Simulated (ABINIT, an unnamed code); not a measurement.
**AlP (F-43m): Raman and infrared activity**

Which lines does AlP (F-43m) show in Raman and infrared spectra?

Calculated with ABINIT 10.8.3; DFT LDA, scalar-relativistic, plane waves, HGH norm-conserving pseudopotentials.

The database entry behind the starting cell differs from later determinations by our own check (0.1 to 0.3 % short, probably kX units), so it need not match the best structure at ambient conditions.

**1. The structure**

Symmetry: F-43m, No. 216, cubic system. The conventional cell has a = 5.427 Å, b = 5.427 Å, c = 5.427 Å, α = 90.00°, β = 90.00°, γ = 90.00°. Nearest to Al lie 4 P at 2.35 Å. Nearest to P lie 4 Al at 2.35 Å. Farther neighbours are not listed.

**2. Relaxation**

The harmonic expansion needs vanishing forces, and a free crystal bears no stress, so cell and atoms are brought to rest. Stress is more sensitive to the basis than forces are: the last 3 Ha under the cutoff are smoothed with ecutsm, and the cutoff is raised above that of the later runs.

The starting cell comes from a relaxation made beforehand in the unnamed code (LDA, PseudoDojo NC).

Input file relax.abi:

```
# relaxation
ionmov 2
optcell 2
dilatmx 1.08
ntime 40
tolmxf 1.0d-05
tolvrs 1.0d-14
prtwf 0
prtden 0
chksymtnons 0

# basis, mesh and filling
ecut 31.0
ecutsm 3.0
ixc 7
ngkpt 8 8 8
nshiftk 1
shiftk 0.0 0.0 0.0
istwfk *1
occopt 1
nband 4
nstep 100
diemac 9.0
prtebands 0
prtgsr 0

# cell and atoms
acell 7.251135353 7.251135353 7.251135353
rprim 
    0.0 0.7071067812 0.7071067812
    0.7071067812 0.0 0.7071067812
    0.7071067812 0.7071067812 0.0
ntypat 2
znucl 13 15
natom 2
typat 1 2
xred 
    0.0 0.0 0.0
    0.25 0.25 0.25
pp_dirpath "./pseudo"
pseudos "Al.hgh, P.hgh"
```

Command:

```
$ OMP_NUM_THREADS=1 mpirun -n 2 abinit relax.abi > relax.log
```

Numbers of over 12 decimals in the logs are rounded to 6 here.

relax.abo, the main output file:

```text
[banners, grids, parts of the stress and lines that vanish by symmetry left out]
- input  file    -> relax.abi
- output file    -> relax.abo
- root for input  files -> relaxi
[...]
Symmetries : space group F-4 3 m (#216); Bravais cF (face-center cubic)
[...]
mpw =        2826          nfft =       64000          nkpt =          29
[...]
== DATASET  1 ==================================================================
[...]
cutoff_energies: {ecut:  31.0, pawecutdg:  -1.0, }
[...]
Exchange-correlation functional for the present dataset will be:
  LDA: Perdew-Wang 92 LSD fit to Ceperley-Alder data - ixc=7
[...]
ETOT  1  -8.723365    -8.723E+00 1.117E-02 3.186E+02
 ETOT  2  -8.764901    -4.154E-02 4.629E-06 2.532E+01
 ETOT  3  -8.768701    -3.800E-03 4.183E-05 4.574E-01
 ETOT  4  -8.768736    -3.490E-05 2.729E-07 3.445E-03
 ETOT  5  -8.768736    -1.617E-07 2.547E-09 5.640E-05
[...]
At SCF step   11       vres2   =  4.77E-17 < tolvrs=  1.00E-14 =>converged.
[...]
sigma(1 1)=  1.92327945E-05  sigma(3 2)=  0.00000000E+00
  sigma(2 2)=  1.92327945E-05  sigma(3 1)=  0.00000000E+00
  sigma(3 3)=  1.92327945E-05  sigma(2 1)=  0.00000000E+00
[...]
convergence: {deltae:  0.000E+00, res2:  4.772E-17, residm:  1.187E-19, diffor: null, }
etotal    :  -8.76873611E+00
[...]
ETOT  1  -8.768743    -8.769E+00 8.596E-08 9.992E-03
[...]
At SCF step    8       vres2   =  3.97E-15 < tolvrs=  1.00E-14 =>converged.
[...]
sigma(1 1)=  1.41089504E-05  sigma(3 2)=  0.00000000E+00
  sigma(2 2)=  1.41089504E-05  sigma(3 1)=  0.00000000E+00
  sigma(3 3)=  1.41089504E-05  sigma(2 1)=  0.00000000E+00
[...]
convergence: {deltae: -1.563E-13, res2:  3.971E-15, residm:  8.040E-19, diffor: null, }
etotal    :  -8.76874388E+00
[...]
ETOT  1  -8.768744    -8.769E+00 2.905E-05 7.437E-02
[...]
At SCF step    9       vres2   =  9.32E-17 < tolvrs=  1.00E-14 =>converged.
[...]
sigma(1 1)= -1.09773633E-07  sigma(3 2)=  0.00000000E+00
  sigma(2 2)= -1.09773633E-07  sigma(3 1)=  0.00000000E+00
  sigma(3 3)= -1.09773633E-07  sigma(2 1)=  0.00000000E+00
[...]
convergence: {deltae:  2.469E-13, res2:  9.319E-17, residm:  1.182E-19, diffor: null, }
etotal    :  -8.76875283E+00
[...]
ETOT  1  -8.768753    -8.769E+00 4.593E-12 4.401E-06
[...]
ETOT  6  -8.768753    -2.345E-13 2.102E-19 3.003E-14
 ETOT  7  -8.768753     1.243E-14 1.112E-20 3.532E-16
 At SCF step    7       vres2   =  3.53E-16 < tolvrs=  1.00E-14 =>converged.
[...]
sigma(1 1)=  6.13677766E-10  sigma(3 2)=  0.00000000E+00
  sigma(2 2)=  6.13677766E-10  sigma(3 1)=  0.00000000E+00
  sigma(3 3)=  6.13677766E-10  sigma(2 1)=  0.00000000E+00
[...]
convergence: {deltae:  1.243E-14, res2:  3.532E-16, residm:  1.112E-20, diffor: null, }
etotal    :  -8.76875283E+00
[...]
At Broyd/MD step   4, gradients are converged :
[...]
sigma(1 1)=  6.13677766E-10  sigma(3 2)=  0.00000000E+00
  sigma(2 2)=  6.13677766E-10  sigma(3 1)=  0.00000000E+00
  sigma(3 3)=  6.13677766E-10  sigma(2 1)=  0.00000000E+00
[...]
- sigma(1 1)=  1.80550232E-05  sigma(3 2)=  0.00000000E+00
- sigma(2 2)=  1.80550232E-05  sigma(3 1)=  0.00000000E+00
- sigma(3 3)=  1.80550232E-05  sigma(2 1)=  0.00000000E+00
[...]
fcart     -0.0000000000E+00 -0.0000000000E+00 -0.0000000000E+00
           strten      6.1367776551E-10  6.1367776572E-10  6.1367776572E-10
================================================================================

[key lines of the parts left out:]
pressure_GPa:  -1.8055E-05
Total energy (etotal) [Ha]= -8.76875283215630E+00
```

Elapsed: 34 s, on 2 MPI ranks of Intel Xeon at 2.70GHz, shared host.

The steps of the relaxation:

```csv
step,energy less that of the first step (eV),largest force (eV/Å),volume (Å³)
1,0.0000,0.0000,39.95
2,-0.0002,0.0000,39.88
3,-0.0005,0.0000,39.69
4,-0.0005,0.0000,39.69
```

```csv
"conventional cell, symmetrised",before,after,change
a (Å),5.427,5.415,-0.2 %
b (Å),5.427,5.415,-0.2 %
c (Å),5.427,5.415,-0.2 %
volume (Å³/atom),19.97,19.85,-0.6 %
```

Final coordinates:

```xyz
2
Lattice="0.0000 2.7074 2.7074 2.7074 0.0000 2.7074 2.7074 2.7074 0.0000" Properties=species:S:1:pos:R:3 pbc="T T T"
Al    0.0000    0.0000    0.0000
P     1.3537    1.3537    1.3537
```

Numbers from this step:

* volume per atom: 19.85 Å³
* pressure: -1.81e-5 GPa

The volume changes by -0.6 % from the cell with which this run began.

**3. Ground state**

First-order wavefunctions inherit every error of the ground state, hence the very tight tolvrs. The mesh is shifted off Γ, since shifted meshes converge sums over the zone faster.

Input file gs.abi:

```
# ground state
tolvrs 1.0d-16
prtden 1
prtwf 1

# basis, mesh and filling
ecut 24.0
ixc 7
ngkpt 6 6 6
nshiftk 4
shiftk 
    0.5 0.5 0.5
    0.5 0.0 0.0
    0.0 0.5 0.0
    0.0 0.0 0.5
istwfk *1
occopt 1
nband 4
nstep 100
diemac 9.0
prtebands 0
prtgsr 0

# cell and atoms
acell 7.235593547 7.235593547 7.235593547
rprim 
    0.0 0.7071067812 0.7071067812
    0.7071067812 0.0 0.7071067812
    0.7071067812 0.7071067812 0.0
ntypat 2
znucl 13 15
natom 2
typat 1 2
xred 
    0.0 0.0 0.0
    0.25 0.25 0.25
pp_dirpath "./pseudo"
pseudos "Al.hgh, P.hgh"
```

Command:

```
$ OMP_NUM_THREADS=1 mpirun -n 2 abinit gs.abi > gs.log
```

gs.abo, the main output file:

```text
[banners, grids, parts of the stress and lines that vanish by symmetry left out]
- input  file    -> gs.abi
- output file    -> gs.abo
- root for input  files -> gsi
[...]
Symmetries : space group F-4 3 m (#216); Bravais cF (face-center cubic)
[...]
mpw =        1515          nfft =       32768          nkpt =          28
[...]
== DATASET  1 ==================================================================
[...]
cutoff_energies: {ecut:  24.0, pawecutdg:  -1.0, }
[...]
Exchange-correlation functional for the present dataset will be:
  LDA: Perdew-Wang 92 LSD fit to Ceperley-Alder data - ixc=7
[...]
ETOT  1  -8.723445    -8.723E+00 2.448E-02 1.616E+02
 ETOT  2  -8.765020    -4.157E-02 1.667E-06 1.196E+01
 ETOT  3  -8.768514    -3.494E-03 3.743E-05 2.280E-01
 ETOT  4  -8.768549    -3.497E-05 2.779E-07 1.842E-03
 ETOT  5  -8.768549    -1.778E-07 2.392E-09 2.774E-05
[...]
ETOT 10  -8.768549    -2.913E-13 5.297E-18 3.064E-14
 ETOT 11  -8.768549    -6.217E-14 1.398E-19 7.343E-17
 At SCF step   11       vres2   =  7.34E-17 < tolvrs=  1.00E-16 =>converged.
[...]
sigma(1 1)=  3.97328555E-06  sigma(3 2)=  0.00000000E+00
  sigma(2 2)=  3.97328555E-06  sigma(3 1)=  0.00000000E+00
  sigma(3 3)=  3.97328555E-06  sigma(2 1)=  0.00000000E+00
[...]
convergence: {deltae: -6.217E-14, res2:  7.343E-17, residm:  1.398E-19, diffor: null, }
etotal    :  -8.76854945E+00
[...]
sigma(1 1)=  3.97328555E-06  sigma(3 2)=  0.00000000E+00
  sigma(2 2)=  3.97328555E-06  sigma(3 1)=  0.00000000E+00
  sigma(3 3)=  3.97328555E-06  sigma(2 1)=  0.00000000E+00
[...]
- sigma(1 1)=  1.16898097E-01  sigma(3 2)=  0.00000000E+00
- sigma(2 2)=  1.16898097E-01  sigma(3 1)=  0.00000000E+00
- sigma(3 3)=  1.16898097E-01  sigma(2 1)=  0.00000000E+00
[...]
fcart     -0.0000000000E+00 -0.0000000000E+00 -0.0000000000E+00
           strten      3.9732855479E-06  3.9732855479E-06  3.9732855479E-06
================================================================================

[key lines of the parts left out:]
pressure_GPa:  -1.1690E-01
```

The job ended after 5.4 s (2 MPI ranks; 10 s of CPU time).

Read from the output:

| Property | Result |
| --- | --- |
| pressure | -0.1169 GPa |

The cell stands at -0.12 GPa: the relaxation ran with a smoothed and higher cutoff and on another k mesh.

**4. The gap at rest**

Empty bands on the ground state's density check that the gap assumed so far is there in this cell.

Input file gap.abi:

```
# empty bands on the ground state's density
iscf -2
getden_filepath "gso_DEN"
tolwfr 1.0d-12
nbdbuf 2
prtwf 0

# basis, mesh and filling
ecut 24.0
ixc 7
ngkpt 8 8 8
nshiftk 1
shiftk 0.0 0.0 0.0
istwfk *1
occopt 1
nband 8
nstep 100
diemac 9.0
prtebands 0
prtgsr 0

# cell and atoms
acell 7.235593547 7.235593547 7.235593547
rprim 
    0.0 0.7071067812 0.7071067812
    0.7071067812 0.0 0.7071067812
    0.7071067812 0.7071067812 0.0
ntypat 2
znucl 13 15
natom 2
typat 1 2
xred 
    0.0 0.0 0.0
    0.25 0.25 0.25
pp_dirpath "./pseudo"
pseudos "Al.hgh, P.hgh"
```

Command:

```
$ OMP_NUM_THREADS=1 mpirun -n 2 abinit gap.abi > gap.log
```

gap.abo, the main output file:

```text
[banners, grids, parts of the stress and lines that vanish by symmetry left out]
- input  file    -> gap.abi
- output file    -> gap.abo
- root for input  files -> gapi
[...]
Symmetries : space group F-4 3 m (#216); Bravais cF (face-center cubic)
[...]
mpw =        1540          nfft =       32768          nkpt =          29
[...]
== DATASET  1 ==================================================================
[...]
cutoff_energies: {ecut:  24.0, pawecutdg:  -1.0, }
[...]
Exchange-correlation functional for the present dataset will be:
  LDA: Perdew-Wang 92 LSD fit to Ceperley-Alder data - ixc=7
[...]
-outvars: echo values of variables after computation
            acell      7.2355935470E+00  7.2355935470E+00  7.2355935470E+00 Bohr
================================================================================
```

It took 4.4 s on 2 MPI ranks.

Read from the output:

```yaml
gap_on_the_k_mesh: 1.421 eV
```

In this cell the gap on the mesh is 1.4 eV, indirect (smallest direct 3.3 eV), so fixed occupations hold.

**5. Linear response at Γ**

The derivative of the wavefunctions by k comes first, since the response to a field is built on it; then the field and the displacements that symmetry doesn't supply are solved at q = 0. By the 2n+1 theorem the first-order wavefunctions also give third derivatives: Raman tensors and the non-linear susceptibility.

It reads the wavefunctions written in step 3.

Input file dfpt_gamma.abi:

```
ndtset 3

# common to the responses
getwfk_filepath "gso_WFK"
kptopt 2
nqpt 1
qpt 0.0 0.0 0.0
asr 0
chneut 0

# d/dk
rfelfd1 2
rfdir1 1 1 1
iscf1 -3
tolwfr1 1.0d-20

# displacements, field
rfphon2 1
rfatpol2 1 2
rfdir2 1 1 1
rfelfd2 3
getddk2 1
tolvrs2 1.0d-10
prepanl2 1
prtden2 1

# third order
optdriver3 5
getden_filepath3 "gso_DEN"
get1den3 2
get1wf3 2
getddk3 1
d3e_pert1_elfd3 1
d3e_pert1_phon3 1
d3e_pert1_atpol3 1 2
d3e_pert1_dir3 1 1 1
d3e_pert2_elfd3 1
d3e_pert2_dir3 1 1 1
d3e_pert3_elfd3 1
d3e_pert3_dir3 1 1 1
usepead3 1
tolvrs3 1.0d-10

# basis, mesh and filling
ecut 24.0
ixc 7
ngkpt 6 6 6
nshiftk 4
shiftk 
    0.5 0.5 0.5
    0.5 0.0 0.0
    0.0 0.5 0.0
    0.0 0.0 0.5
istwfk *1
occopt 1
nband 4
nstep 100
diemac 9.0
prtebands 0
prtgsr 0

# cell and atoms
acell 7.235593547 7.235593547 7.235593547
rprim 
    0.0 0.7071067812 0.7071067812
    0.7071067812 0.0 0.7071067812
    0.7071067812 0.7071067812 0.0
ntypat 2
znucl 13 15
natom 2
typat 1 2
xred 
    0.0 0.0 0.0
    0.25 0.25 0.25
pp_dirpath "./pseudo"
pseudos "Al.hgh, P.hgh"
```

Command:

```
$ OMP_NUM_THREADS=1 mpirun -n 2 abinit dfpt_gamma.abi > dfpt_gamma.log
```

dfpt_gamma.abo, the main output file:

```text
[banners, grids, parts of the stress and lines that vanish by symmetry left out]
- input  file    -> dfpt_gamma.abi
- output file    -> dfpt_gamma.abo
- root for input  files -> dfpt_gammai
[...]
DATASET    1 : space group F-4 3 m (#216); Bravais cF (face-center cubic)
[...]
nfft =       32768          nkpt =         432
[...]
DATASET    2 : space group F-4 3 m (#216); Bravais cF (face-center cubic)
[...]
nfft =       32768          nkpt =         432
[...]
DATASET    3 : space group F-4 3 m (#216); Bravais cF (face-center cubic)
[...]
mpw =        1515          nfft =       32768          nkpt =         432
[...]
== DATASET  1 ==================================================================
[...]
cutoff_energies: {ecut:  24.0, pawecutdg:  -1.0, }
[...]
Exchange-correlation functional for the present dataset will be:
  LDA: Perdew-Wang 92 LSD fit to Ceperley-Alder data - ixc=7
[...]
- 15.00000   5.00000     10605                znucl, zion, pspdat
[...]
Perturbation : derivative vs k along direction   1
[...]
-ETOT  1  -8.516073     -8.516E+00 1.089E-01 0.000E+00
 ETOT  2  -8.526650     -1.058E-02 3.369E-04 0.000E+00
 ETOT  3  -8.526686     -3.567E-05 1.494E-06 0.000E+00
 ETOT  4  -8.526686     -1.390E-07 8.603E-09 0.000E+00
 ETOT  5  -8.526686     -5.890E-10 4.845E-11 0.000E+00
[...]
At SCF step   10   max residual=  9.94E-21 < tolwfr=  1.00E-20 =>converged.
[...]
Perturbation : derivative vs k along direction   2
[...]
-ETOT  1  -8.516073     -8.516E+00 1.089E-01 0.000E+00
[...]
At SCF step   10   max residual=  9.94E-21 < tolwfr=  1.00E-20 =>converged.
[...]
Perturbation : derivative vs k along direction   3
[...]
-ETOT  1  -8.516073     -8.516E+00 1.089E-01 0.000E+00
[...]
At SCF step   10   max residual=  9.94E-21 < tolwfr=  1.00E-20 =>converged.
[...]
1        1       3.1137944887    0.0000000000
     1        2       1.5568972443    0.0000000000
     1        3       1.5568972443   -0.0000000000
     2        1       1.5568972443    0.0000000000
     2        2       3.1137944887   -0.0000000000
     2        3       1.5568972444   -0.0000000000
     3        1       1.5568972443   -0.0000000000
     3        2       1.5568972444   -0.0000000000
     3        3       3.1137944887   -0.0000000000
[...]
== DATASET  2 ==================================================================
[...]
cutoff_energies: {ecut:  24.0, pawecutdg:  -1.0, }
[...]
Exchange-correlation functional for the present dataset will be:
  LDA: Perdew-Wang 92 LSD fit to Ceperley-Alder data - ixc=7
[...]
Perturbation : displacement of atom   1   along direction   1
[...]
-ETOT  1   6.928955     -2.472E+01 8.917E-02 3.795E+03
[...]
At SCF step    9       vres2   =  1.93E-12 < tolvrs=  1.00E-10 =>converged.
[...]
Perturbation : displacement of atom   2   along direction   1
[...]
-ETOT  1   48.267843953518     -1.276E+02 7.989E-01 8.524E+04
[...]
At SCF step    9       vres2   =  3.17E-11 < tolvrs=  1.00E-10 =>converged.
[...]
Perturbation : homogeneous electric field along direction   1
[...]
-ETOT  1  -163.48701010402     -1.635E+02 5.993E+00 2.607E+04
[...]
At SCF step   10       vres2   =  1.58E-12 < tolvrs=  1.00E-10 =>converged.
[...]
Perturbation : homogeneous electric field along direction   2
[...]
-ETOT  1  -163.48701010323     -1.635E+02 5.993E+00 2.607E+04
[...]
At SCF step   10       vres2   =  1.58E-12 < tolvrs=  1.00E-10 =>converged.
[...]
Perturbation : homogeneous electric field along direction   3
[...]
-ETOT  1  -163.48701010244     -1.635E+02 5.993E+00 2.607E+04
[...]
ETOT  9  -176.61791635609     -7.958E-12 1.114E-14 1.322E-10
 ETOT 10  -176.61791635609      3.411E-13 1.618E-16 1.578E-12
 At SCF step   10       vres2   =  1.58E-12 < tolvrs=  1.00E-10 =>converged.
[...]
Dielectric tensor, in cartesian coordinates,
[...]
1    4   1    4         8.3254525599        -0.0000000000
   1    4   2    4        -0.0000000000        -0.0000000000
   1    4   3    4        -0.0000000000        -0.0000000000
   2    4   1    4        -0.0000000000        -0.0000000000
   2    4   2    4         8.3254525599        -0.0000000000
   2    4   3    4         0.0000000000        -0.0000000000
   3    4   1    4        -0.0000000000        -0.0000000000
   3    4   2    4        -0.0000000000        -0.0000000000
   3    4   3    4         8.3254525599        -0.0000000000
  Effective charges, in cartesian coordinates,
[...]
1    1   1    4         2.2107917591         0.0000000000
   2    1   1    4         0.0000000000         0.0000000000
   3    1   1    4        -0.0000000000         0.0000000000
   1    2   1    4        -2.2137449638         0.0000000000
   2    2   1    4         0.0000000000         0.0000000000
[...]
Effective charges, in cartesian coordinates,
[...]
2    4   1    2         0.0000000000         0.0000000000
   3    4   1    2         0.0000000000         0.0000000000
   1    4   2    2        -0.0000000000         0.0000000000
   2    4   2    2        -2.2137449852         0.0000000000
   3    4   2    2        -0.0000000000         0.0000000000
   1    4   3    2         0.0000000000         0.0000000000
   2    4   3    2         0.0000000000         0.0000000000
   3    4   3    2        -2.2137449852         0.0000000000
  Phonon wavevector (reduced coordinates) :  0.00000  0.00000  0.00000
 Phonon energies in Hartree :
[...]
Phonon frequencies in cm-1    :
-  1.124957E+00  1.124957E+00  1.124957E+00  4.389011E+02  4.389011E+02
-  4.389011E+02
  Phonon at Gamma, with non-analyticity in the
[...]
Phonon energies in Hartree :
[...]
Phonon frequencies in cm-1    :
-  1.124957E+00  1.124957E+00  1.132657E+00  4.389011E+02  4.389011E+02
-  4.931194E+02
  Phonon at Gamma, with non-analyticity in the
[...]
Phonon energies in Hartree :
[...]
Phonon frequencies in cm-1    :
-  1.124957E+00  1.124957E+00  1.132657E+00  4.389011E+02  4.389011E+02
-  4.931194E+02
  Phonon at Gamma, with non-analyticity in the
[...]
Phonon energies in Hartree :
[...]
Phonon frequencies in cm-1    :
-  1.124957E+00  1.124957E+00  1.132657E+00  4.389011E+02  4.389011E+02
-  4.931194E+02
[...]
== DATASET  3 ==================================================================
[...]
cutoff_energies: {ecut:  24.0, pawecutdg:  -1.0, }
[...]
Exchange-correlation functional for the present dataset will be:
  LDA: Perdew-Wang 92 LSD fit to Ceperley-Alder data - ixc=7
[...]
j1 : displacement of atom   1 along direction   1
[...]
j1 : displacement of atom   2 along direction   1
[...]
j2 : displacement of atom   1 along direction   1
[...]
j2 : displacement of atom   2 along direction   1
[...]
j2 : displacement of atom   1 along direction   1
[...]
j2 : displacement of atom   2 along direction   1
[...]
1          1        0.000000000       -0.000000000       -0.000000000
[...]
1          2       -0.000000000        0.000000000       -0.062505854
[...]
1          3        0.000000000       -0.062505854        0.000000000
[...]
2          1       -0.000000000       -0.000000000       -0.000000000
[...]
2          2        0.000000000       -0.000000000        0.062350362
[...]
2          3       -0.000000000        0.062350362       -0.000000000
[...]
strten2     0.0000000000E+00  0.0000000000E+00  0.0000000000E+00
           strten3     0.0000000000E+00  0.0000000000E+00  0.0000000000E+00
================================================================================
```

Wall time 6.1 min (2 MPI ranks); 12 min of CPU time.

This step gave:

* miss of the charge sum rule: 0.002953 e
* largest acoustic frequency at the zone centre before the sum rule: 1.12 cm⁻¹
* highest optical zone-centre mode (no LO-TO term): 438.9 cm⁻¹
* lowest optical zone-centre mode: 438.9 cm⁻¹
* mean high-frequency dielectric constant: 8.325
* largest Born charge in size (third of the trace): 2.214 e

Born charge (rows field, columns displacement), before the sum rule (e), principal values of the symmetric part by kind of site:

```csv
atom,atoms with these values,low,middle,high,mean
Al1,1,2.21,2.21,2.21,2.21
P2,1,-2.21,-2.21,-2.21,-2.21
```

In full for Al1:

```
2.21 0.00 0.00
0.00 2.21 0.00
0.00 0.00 2.21
```

High-frequency dielectric tensor:

```
8.33 0.00 0.00
0.00 8.33 0.00
0.00 0.00 8.33
```

The acoustic modes at Γ come out as far as 1.1 cm⁻¹ from zero, where they should vanish, a small numerical error; the Born charges miss their sum rule by 0.0030 e, which is good.

(Part 1 of 3 ends here.)

[Host names and launcher messages were left out of these logs when they were recorded.]

[Logs are printed without paths, hosts, clocks, repeated set-up lines and the standing remarks that a program may print on its own settings, such as how far it seeks lower states.]

[Hosts, paths, dates, database ids (printed as entryN), source tags and the programs' standing remarks are cut or masked in the printed files.]
